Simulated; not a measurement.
**Bands, cutoff and cost in G0W0 for GaSe (layers cut from the bulk crystal)**

Aim: see how the G0W0 gap of GaSe (layers cut from the bulk crystal) on PBEsol moves with empty bands and screening cutoff, and what each rung costs.

Main program and level: unnamed code; G0W0 on PBEsol, plane waves, PAW; PAW set soft_1.

## 1. Starting point

The cell holds 4 atoms: 2 Se and 2 Ga. Its edges and angles: a = 3.710 Å, b = 3.710 Å, c = 32.800 Å, α = 90.0°, β = 90.0°, γ = 120.0°. It derives from GaSe. Vacuum lies along c.

The structure was relaxed with PBEsol-D3(BJ). The runs that relaxed it are not among those shown. The Coulomb interaction is cut off across the vacuum.

## 2. 207 empty bands, screening to 38 eV

Now the one-shot GW correction: screening in the RPA, then the self-energy of the levels asked for. This step takes PAW set soft_1 files.

input.yaml reads:

```yaml
crystal:
  lattice:
    - [3.7102660562, 0.0, 0.0]
    - [-1.8551330281, 3.2131846595, 0.0]
    - [0.0, 0.0, 32.8]
  atoms:
    - { symbol: Se, position: [0.0, 0.0, 0.42715943] }
    - { symbol: Ga, position: [0.3333333333, 0.6666666667, 0.4631559509] }
    - { symbol: Ga, position: [0.3333333333, 0.6666666667, 0.5368464245] }
    - { symbol: Se, position: [0.0, 0.0, 0.57284057] }
  periodic: [true, true, false]
kpoints:
  mp_grid: { grid: [6, 6, 1] }
hamiltonian:
  xc: pbesol
  pseudopotentials: { kind: paw, paw: { folder: soft_1 }, xc_functional: pbe }
scf:
  occupations: { method: fixed }
gw:
  n_empty_bands: 207
  ecut_chi: 38
  qp_bands: [v2, c2]
  qp_kpoints: band_edges
  screening: { model: contour_deformation }
```

Run with:

```
> dft run input.yaml --threads 3 --pin off --max-ram 92160MiB --backend cuda --events-out ev --progress --plain --runs-dir out --devices 1 --max-vram 13GiB
```

Numbers of over 12 decimals in the logs are rounded to 6 here.

The log of the run:

```text
Warning: the atoms were moved onto the symmetric positions of the space group found under crystal.symmetry.tolerance 1.0e-5 (fractional; no operation is sought that the atoms, as they stand in a round, miss by more than twice it, and no atom is moved by as much as it), and the run uses the moved positions. Before a round's move an operation carried an atom to 3.90e-5 Å from where it should land, the largest such dist [...]
GPUs: using 1 of 1 available (devices: 1).
Engine: dft, x86_64-unknown-linux-gnu
Pseudopotentials: kind: paw
Pseudopotential: Se, paw, valence charge 16, recommended cutoff 420 eV (normal), soft_1/Se.paw
Pseudopotential: Ga, paw, valence charge 13, recommended cutoff 420 eV (normal), soft_1/Ga.paw
Functional definition: PBEsol
  exchange = pbesol_x
  correlation = pbesol_c
device memory: the entry about to start is reckoned to put 3.8 GiB on a device that reports 41.9 GiB free (of which the cap on the GPU budget leaves the run 13.0 GiB)
GPU FFT provider: cuFFT
GPU libraries: cuBLAS 13.8.2, cuFFT 12.4.0, cuSOLVER 12.3.4
Crystal: 4 atoms, lattice volume = 391.034 Å³
Basis set: ecut = 420 eV, 7657 PW (Γ)
Bands: 35, of which v1, the nominal top of the filled ones, is band 29 counted from 1 (28 counted from 0)
Symmetry: 12 space group operations
Space group: P-6m2 (ITA 187), of the structure as read, at distance tolerance 7.3e-5 Å
k-points: 7 of 36 (time reversal used)
Non-local potential: Se, projectors of the file, l = 0: 2, l = 1: 2, l = 2: 3, l = 3: 1
Non-local potential: Ga, projectors of the file, l = 0: 2, l = 1: 2, l = 2: 3, l = 3: 1
PAW form: soft (Blöchl's): semilocal exchange-correlation on the pseudo side does not see the compensation charge
PAW frozen core: Se, regenerated for the run's functional, and the local potential with it (the file was generated under x = pbe(κ = 0.804, μ = 0.219515), c = pbe(β = 0.066725))
PAW frozen core: Ga, regenerated for the run's functional, and the local potential with it (the file was generated under x = pbe(κ = 0.804, μ = 0.219515), c = pbe(β = 0.066725))
PAW one-centre angular grid: Se, 590 points (default); XC on 64 Gauss nodes
PAW one-centre angular grid: Ga, 590 points (default); XC on 64 Gauss nodes
Initial density: superposition of atomic densities (neutral atoms: chi_scale 0, normalization atom)
Initial wavefunctions: pseudopotential atomic-orbital guess
GPU buffer pool allocated for 140625 grid points (all kernels)
GPU transforms: local potential and band sums: pruned to the plane-wave sphere, on 25×25×225
Functional: x = pbesol(κ = 0.804, μ = 0.123457), c = pbesol(β = 0.046)
iter 1 solved again at ethr=1.74e-3 eV; its pass at ethr=3.10e-3 eV (dr2=1.01e0 eV) is discarded
SCF iter   1: F=—  HF=-18337.269008 eV  |F-HF|=—  |Δ(HF+E_count)|=         —  Δρ=1.69e-2  dr2=1.02e0  ethr=1.74e-3  ⟨swp⟩=1.1  Hψ=1285  notcnv=0  defer=24
preconditioner: auto → Resta (q_TF=auto, 1.985 Å⁻¹)  ε∞=1.7  [insulator: Δε(μ)=2.370 eV  Ē_g=14.340 eV  n_scr=38 (ndim 8)  ℏωp=11.6 eV  f_vac=0.738  ε∞_Penn≈1.7  vacuum switching on, ρ_ref=1.5e-2 e/Å³]
SCF iter   2: F=—  HF=-18337.048837 eV  |F-HF|=—  |Δ(HF+E_count)|=   2.20e-1  Δρ=9.39e-3  dr2=2.17e-1  ethr=1.74e-3  ⟨swp⟩=2.4  Hψ=379  notcnv=0  defer=28
SCF iter   3: F=—  HF=-18337.049036 eV  |F-HF|=—  |Δ(HF+E_count)|=   1.99e-4  Δρ=3.31e-3  dr2=1.23e-1  ethr=3.74e-4  ⟨swp⟩=4.3  Hψ=559  notcnv=0  defer=28
SCF iter   4: F=—  HF=-18337.023386 eV  |F-HF|=—  |Δ(HF+E_count)|=   2.56e-2  Δρ=1.03e-3  dr2=7.69e-3  ethr=2.11e-4  ⟨swp⟩=3.1  Hψ=407  notcnv=0  defer=28
SCF iter   5: F=—  HF=-18337.022369 eV  |F-HF|=—  |Δ(HF+E_count)|=   1.02e-3  Δρ=3.09e-4  dr2=2.34e-4  ethr=1.33e-5  ⟨swp⟩=3.1  Hψ=402  notcnv=0  defer=28
SCF iter   6: F=—  HF=-18337.022440 eV  |F-HF|=—  |Δ(HF+E_count)|=   7.16e-5  Δρ=9.20e-5  dr2=1.88e-5  ethr=4.03e-7  ⟨swp⟩=3.3  Hψ=516  notcnv=0  defer=28
SCF iter   7: F=—  HF=-18337.022445 eV  |F-HF|=—  |Δ(HF+E_count)|=   4.50e-6  Δρ=3.69e-5  dr2=3.33e-6  ethr=3.25e-8  ⟨swp⟩=2.6  Hψ=516  notcnv=0  defer=28
SCF iter   8: F=—  HF=-18337.022448 eV  |F-HF|=—  |Δ(HF+E_count)|=   3.53e-6  Δρ=7.65e-6  dr2=2.19e-7  ethr=5.73e-9  ⟨swp⟩=2.7  Hψ=410  notcnv=0  defer=28
SCF iter   9: F=-18337.022449 eV  HF=-18337.022449 eV  |F-HF|=1.85e-8  |Δ(HF+E_count)|=   1.91e-7  Δρ=2.01e-6  dr2=1.64e-8  ethr=1.72e-10  ⟨swp⟩=17.0  Hψ=1466  notcnv=0
SCF 1 converged in 9 iterations: F = -18337.022449 eV  dr2 = 1.64e-8
  greatest PAW one-centre occupation: 1.000 electrons in one spin orbital (limit 2), on the Se atom at site 0 (counted from 0), in its partial waves of l = 2
device memory: the entry about to start is reckoned to put 5.2 GiB (of the 5.2 GiB reckoned in all, the device holds 0.1 GiB already) on a device that reports 40.5 GiB free (of which the cap on the GPU budget leaves the run 13.0 GiB)
NSCF: frozen V_eff on 7 k-points
the band table was solved once the SCF had ended and its energy, with any forces and stress, was formed, with the checks that follow a solve (1321 applications of the Hamiltonian). They found nothing against the state; the energy, forces and stress were not computed again (output.eigenvalues in the input reference)
device memory: the entry about to start is reckoned to put 5.3 GiB on a device that reports 40.5 GiB free (of which the cap on the GPU budget leaves the run 13.0 GiB)
NSCF: frozen V_eff on 7 k-points
G₀W₀ screening: q 1/7
[... further progress lines ...]
SCF converged after 9 iterations
Free energy (F): -18337.022449 eV
Harris-Foulkes:  -18337.022449 eV  (|F-HF|=1.85e-8)
Internal energy: -18337.022449 eV  (E = F + TS)
E sigma→0 (E₀):  -18337.022449 eV
Fermi energy:    -5.879881 eV
--- Per-component energies (eV) ---
  E_band       = -1649.980822
  E_kinetic    = 445.893657
  E_local      = -159084.584983  (includes V_loc(G=0)·N_el)
  E_nonlocal   = -890.696849
  E_hartree    = 79681.122328
  E_xc         = -294.851328
  E_vxc        = -292.700284  (∫ρ·V_xc dr)
  E_paw        = -8075.318552  (= ΣΔE_a)
  E_vpaw       = -1190.120173  (= ΣTr[D̂ρ^β])
  E_aug_tail   = -0.001168  (compensation charges beyond the density's cutoff)
  E_ewald      = 69877.671585
  E_core_change = 3.742862  (= ΣΔE_core)
  E_smearing   = -0.000000  (= −TS)
  E_closure    = 0.000000  (closes the sum)
  Σ components = -18337.022449   (vs F -18337.022449, Δ=0.00e0)
--- Band table (eV; the first three rows and the last of 7) ---
  k-point 0: bands = [... 25 lower, -6.2829, -6.1525, -6.1525, -5.9800, -3.5807, -2.6752, -0.9150 (-0.9150°), -0.9150 (-0.9150°), ... 2 higher]
  k-point 1: bands = [... 25 lower, -7.6557, -6.7302, -6.5484, -5.8799, -2.4964, -2.3980, -0.8794 (-0.8794°), -0.4918 (-0.4918°), ... 2 higher]
  k-point 2: bands = [... 25 lower, -7.9083, -7.4207, -7.1781, -6.3957, -3.3788, -2.9664, -0.9651, -0.8896, ... 2 higher]
  k-point 6: bands = [... 25 lower, -9.4043, -8.0074, -7.4335, -7.2652, -3.3709, -2.3336, -1.1310, -0.3773, ... 2 higher]
  ° read free of the cell's end (the report's vacuum.weakly_bound_levels)
--- G₀W₀: contour deformation, 6 samples at zero and on the imaginary axis and 1 off it, 36 q-points, 207 empty bands' worth ---
  eigenvalues of the whole cell's RPA ε∞ on this k-mesh (on a slab, of 1 + 4πα/V) = 1.1989, 2.9250, 2.9250; static W/v taken at q = 0 is 0.525913
  bands read: the sum over 236 bands ends inside a degenerate multiplet in 1 slot, whose members it reads at an even weight; the widest, k=0: bands 236 to 237 (counted from 1) at 1/2 each
  gw.qp_kpoints: band_edges: 7 of 7 stored k-points solved, in 2 passes; an edge of the gap read off the rows below is read off those points alone
    ik  band        ε_KS         Σx   Σc(E_QP)       V_xc       Z   E_QP_lin       E_QP  E_QP is
     0    28     -6.1525   -18.5000     1.9359   -16.3003  0.7618    -6.4177    -6.4164  root
     0    29     -5.9800   -15.6883     1.6282   -13.6437  0.7631    -6.3997    -6.3964  root
     0    30     -3.5807   -10.1119    -3.0286   -14.2420  0.7865    -2.4564    -2.4793  root
     0    31     -2.6752    -9.0895    -3.4432   -13.6480  0.7837    -1.5333    -1.5599  root
     1    28     -6.5484   -18.2327     2.0213   -15.9063  0.7581    -6.8554    -6.8536  root
     1    29     -5.8799   -16.0520     1.6517   -14.0253  0.7637    -6.2575    -6.2549  root
     1    30     -2.4964   -10.4791    -3.2157   -14.8770  0.7742    -1.2799    -1.3143  root
     1    31     -2.3980    -7.7478    -3.4612   -12.1312  0.7782    -1.4566    -1.4759  root
     2    28     -7.1781   -17.9687     2.2049   -15.4013  0.7509    -7.5436    -7.5407  root
     2    29     -6.3957   -16.1756     1.7303   -14.0872  0.7586    -6.7563    -6.7537  root
     2    30     -3.3788    -7.7849    -3.1309   -11.6576  0.7834    -2.6267    -2.6370  root
     2    31     -2.9664    -9.7406    -3.1941   -14.0448  0.7767    -1.8301    -1.8563  root
     3    28     -7.4418   -17.8861     2.2869   -15.2170  0.7476    -7.8276    -7.8241  root
     3    29     -7.2060   -15.5520     1.8737   -13.2471  0.7500    -7.6416    -7.6371  root
     3    30     -3.4853    -8.3378    -3.0683   -12.1178  0.7817    -2.7643    -2.7736  root
     3    31     -3.4696    -9.6631    -3.0377   -13.7661  0.7802    -2.3822    -2.4043  root
     4    28     -7.5517   -17.4837     2.2115   -14.8818  0.7458    -7.9459    -7.9421  root
     4    29     -6.0660   -16.4044     1.7170   -14.3410  0.7615    -6.4147    -6.4124  root
     4    30     -2.3539    -8.1601    -3.2826   -12.2483  0.7736    -1.5332    -1.5483  root
     4    31     -2.0160   -11.0231    -3.3912   -15.6985  0.7621    -0.6854    -0.7317  root
     5    28     -7.4799   -17.1619     2.4726   -14.2388  0.7334    -7.9364    -7.9303  root
     5    29     -6.8969   -16.0006     1.8534   -13.7577  0.7539    -7.2899    -7.2865  root
     5    30     -2.9071    -8.2060    -3.1171   -12.0126  0.7759    -2.2079    -2.2175  root
     5    31     -2.5607   -10.0577    -3.2104   -14.4240  0.7718    -1.3733    -1.4048  root
     6    28     -7.4335   -15.6617     1.9164   -13.3492  0.7525    -7.8332    -7.8295  root
     6    29     -7.2652   -17.3022     2.4390   -14.4294  0.7367    -7.7041    -7.6989  root
     6    30     -3.3709    -7.2272    -3.0940   -10.9270  0.7809    -2.7582    -2.7651  root
     6    31     -2.3336    -9.9603    -3.3312   -14.4679  0.7701    -1.1229    -1.1573  root
```

Run time: 19 s. Hardware: 1 × NVIDIA H100 80GB HBM3 (shared by 6 runs) with 3 threads of AMD EPYC 7R13 (Zen 3), shared host; peak memory 1.4 GiB; 26 s of CPU time.

Reading the cycles: dr2 is the Hartree energy of the density residual (eV), the measure of convergence; HF is the Harris–Foulkes estimate of the energy, which meets the free energy F at convergence.

This step gave:

```yaml
bands_summed: 236
plane_waves_in_the_screening_matrix: 183
q_points_in_the_mesh: 36
g0w0_gap_on_the_mesh: 3.481 eV
k_of_the_valence_top: 0, 0.1667, 0
k_of_the_conduction_bottom: 0, -0.5, 0
starting_gap_on_the_mesh: 2.299 eV
z_at_the_valence_top: 0.7637
z_at_the_conduction_bottom: 0.7817
least_direct_g0w0_gap_on_the_computed_points: 3.917 eV
```

The gap on the mesh goes from 2.30 eV to 3.48 eV, a correction of +1.18 eV, though a band edge has moved to another state.

## 3. 520 empty bands, screening to 70 eV

Another rung: the empty bands reach about as high as the screening cutoff, so the two stay in balance.

Edit input.yaml of step 2 so:

```diff
@@ -18,5 +18,6 @@
   occupations: { method: fixed }
+  convergence: { dr2_threshold: 1.0e-10 }
 gw:
-  n_empty_bands: 207
-  ecut_chi: 38
+  n_empty_bands: 520
+  ecut_chi: 70.0
   qp_bands: [v2, c2]
```

The log of the run:

```text
[...]
GPUs: using 1 of 1 available (devices: 1).
[...]
GPU FFT provider: cuFFT
GPU libraries: cuBLAS 13.8.2, cuFFT 12.4.0, cuSOLVER 12.3.4
Crystal: 4 atoms, lattice volume = 391.034 Å³
Basis set: ecut = 420 eV, 7657 PW (Γ)
Bands: 35, of which v1, the nominal top of the filled ones, is band 29 counted from 1 (28 counted from 0)
[... 1 set-up line as in the run before ...]
[...]
k-points: 7 of 36 (time reversal used)
[...]
GPU buffer pool allocated for 140625 grid points (all kernels)
[...]
SCF iter  11: F=-18337.022449 eV  HF=-18337.022449 eV  |F-HF|=2.91e-11  |Δ(HF+E_count)|=  2.91e-10  Δρ=5.20e-8  dr2=8.37e-12  ethr=1.00e-12  ⟨swp⟩=16.9  Hψ=1419  notcnv=0
SCF 1 converged in 11 iterations: F = -18337.022449 eV  dr2 = 8.37e-12
[...]
NSCF: frozen V_eff on 7 k-points
[...]
G₀W₀ screening: q 1/7
[... further progress lines ...]
SCF converged after 11 iterations
Free energy (F): -18337.022449 eV
[...]
Internal energy: -18337.022449 eV  (E = F + TS)
E sigma→0 (E₀):  -18337.022449 eV
Fermi energy:    -5.879773 eV
[...]
--- Band table (eV; the first three rows and the last of 7) ---
  k-point 0: bands = [... 25 lower, -6.2827, -6.1524, -6.1524, -5.9799, -3.5806, -2.6750, -0.9149 (-0.9149°), -0.9149 (-0.9149°), ... 2 higher]
  k-point 1: bands = [... 25 lower, -7.6555, -6.7300, -6.5482, -5.8798, -2.4963, -2.3978, -0.8792 (-0.8792°), -0.4917 (-0.4916°), ... 2 higher]
  k-point 2: bands = [... 25 lower, -7.9082, -7.4205, -7.1780, -6.3956, -3.3787, -2.9663, -0.9649, -0.8894, ... 2 higher]
  k-point 6: bands = [... 25 lower, -9.4041, -8.0073, -7.4334, -7.2650, -3.3707, -2.3334, -1.1309, -0.3772, ... 2 higher]
  ° read free of the cell's end (the report's vacuum.weakly_bound_levels)
[...]
valence top: of the k-points left out ik 5 came nearest to being solved in a further pass, in band 29 (counted from 1, as in the quasiparticle table): it holds the edge there only if its correction is more favourable than any solved in that band by at least 1.003 eV; those differ by 0.052 eV
    conduction bottom: of the k-points left out ik 5 came nearest to being solved in a further pass, in band 30 (counted from 1, as in the quasiparticle table): it holds the edge there only if its correction is more favourable than any solved in that band by at least 0.503 eV; those differ by 0.425 eV
[...]
0    28     -6.1524   -18.5000     1.6262   -16.3003  0.7571    -6.7323    -6.7259  root
     0    29     -5.9799   -15.6884     1.3706   -13.6437  0.7591    -6.6631    -6.6539  root
     0    30     -3.5806   -10.1119    -3.2724   -14.2419  0.7832    -2.7103    -2.7230  root
     0    31     -2.6750    -9.0895    -3.6912   -13.6480  0.7813    -1.7932    -1.8078  root
     1    28     -6.5482   -18.2327     1.7228   -15.9063  0.7537    -7.1594    -7.1519  root
     1    29     -5.8798   -16.0520     1.3679   -14.0253  0.7596    -6.5470    -6.5385  root
     1    30     -2.4963   -10.4791    -3.5005   -14.8769  0.7706    -1.5816    -1.5989  root
     1    31     -2.3978    -7.7478    -3.6812   -12.1311  0.7769    -1.6855    -1.6957  root
[...]
6    28     -7.4334   -15.6617     1.6322   -13.3492  0.7504    -8.1255    -8.1137  root
     6    29     -7.2650   -17.3022     2.1753   -14.4294  0.7324    -7.9769    -7.9625  root
     6    30     -3.3707    -7.2273    -3.2270   -10.9270  0.7807    -2.8941    -2.8980  root
     6    31     -2.3334    -9.9603    -3.6270   -14.4679  0.7677    -1.4359    -1.4529  root
```

The job ended after 27 s (1 × NVIDIA H100 80GB HBM3 (shared by 6 runs) with 3 threads; peak memory 2 GiB; 38 s of CPU time).

This step gave:

```
bands summed                                 : 549
plane waves in the screening matrix          : 555
q-points in the mesh                         : 36
G0W0 gap on the mesh                         : 3.602 eV
k of the valence top                         : 0, 0.1667, 0
k of the conduction bottom                   : 0, -0.5, 0
starting gap on the mesh                     : 2.299 eV
Z at the valence top                         : 0.7596
Z at the conduction bottom                   : 0.7803
least direct G0W0 gap on the computed points : 3.931 eV
```

Against the run with 6×6×1 mesh, 207 empty bands, screening to 38 eV, PAW set soft_1 files, the gap moves by +0.12 eV.

## 4. Convergence and cost

Times are wall times on 1 × NVIDIA H100 80GB HBM3 (shared by 6 runs) with 3 threads of AMD EPYC 7R13 (Zen 3), shared host, good to a factor of about two.

```
 mesh           files            frequency  bands summed  cutoff (eV)  start (eV)  G0W0 (eV)  time  host memory (GiB)
6×6×1  PAW set soft_1  contour deformation           236           38       2.299      3.481  19 s                1.4
6×6×1  PAW set soft_1  contour deformation           549           70       2.299      3.602  27 s                2.0
```

How the two edges are built up, in eV (the quasiparticle level is the starting level plus Σx plus Σc less Vxc):

```
      run               edge  start      Σx     Σc     Vxc     Z     QP
236 bands        valence top  -5.88  -16.05   1.65  -14.03  0.76  -6.25
236 bands  conduction bottom  -3.49   -8.34  -3.07  -12.12  0.78  -2.77
549 bands        valence top  -5.88  -16.05   1.37  -14.03  0.76  -6.54
549 bands  conduction bottom  -3.49   -8.34  -3.23  -12.12  0.78  -2.94
```

 Where G0W0 reorders the edges (236 bands and 549 bands), the two states listed lie further apart at the start than the starting gap.

## 5. Outcome

| Quantity | Value |
| --- | --- |
| 236 bands, 38 eV | 3.481 eV |
| 549 bands, 70 eV | 3.602 eV |
| estimated limit in bands and cutoff | 3.69 eV |
| mesh and start | 6×6×1, PBEsol |

**Reading.** A line in one over the bands through the two rungs gives 3.69 eV, +0.09 eV from the top rung; with two points alone it is an unchecked estimate. The rungs stand 0.21 eV (236 bands) and 0.09 eV (549 bands) from it. From 236 to 549 bands the gap moves by +0.12 eV. Σc changes by −0.28 eV at the valence top and −0.16 eV at the conduction bottom, so the levels themselves move more than the gap between them. The mesh in the plane is coarse for a sheet; gap and any exciton binding can still move on denser ones. The many-body steps are scalar-relativistic: spin-orbit coupling is not in them.

[Paths, hosts, dates, memory and timing lines, banners, echoed tables and standing remarks are left out of the program output.]

[Logs are printed without paths, hosts, clocks, repeated set-up lines and the standing remarks that a program may print on its own settings, such as how far it seeks lower states.]

[Runs of the session that timed out or met a known fault of the program may be left out.]

[Cells called generated may have been cut or substituted from an entry of the Crystallography Open Database or the Materials Project.]

[Hosts, paths, dates, database ids (printed as entryN), source tags and the programs' standing remarks are cut or masked in the printed files.]
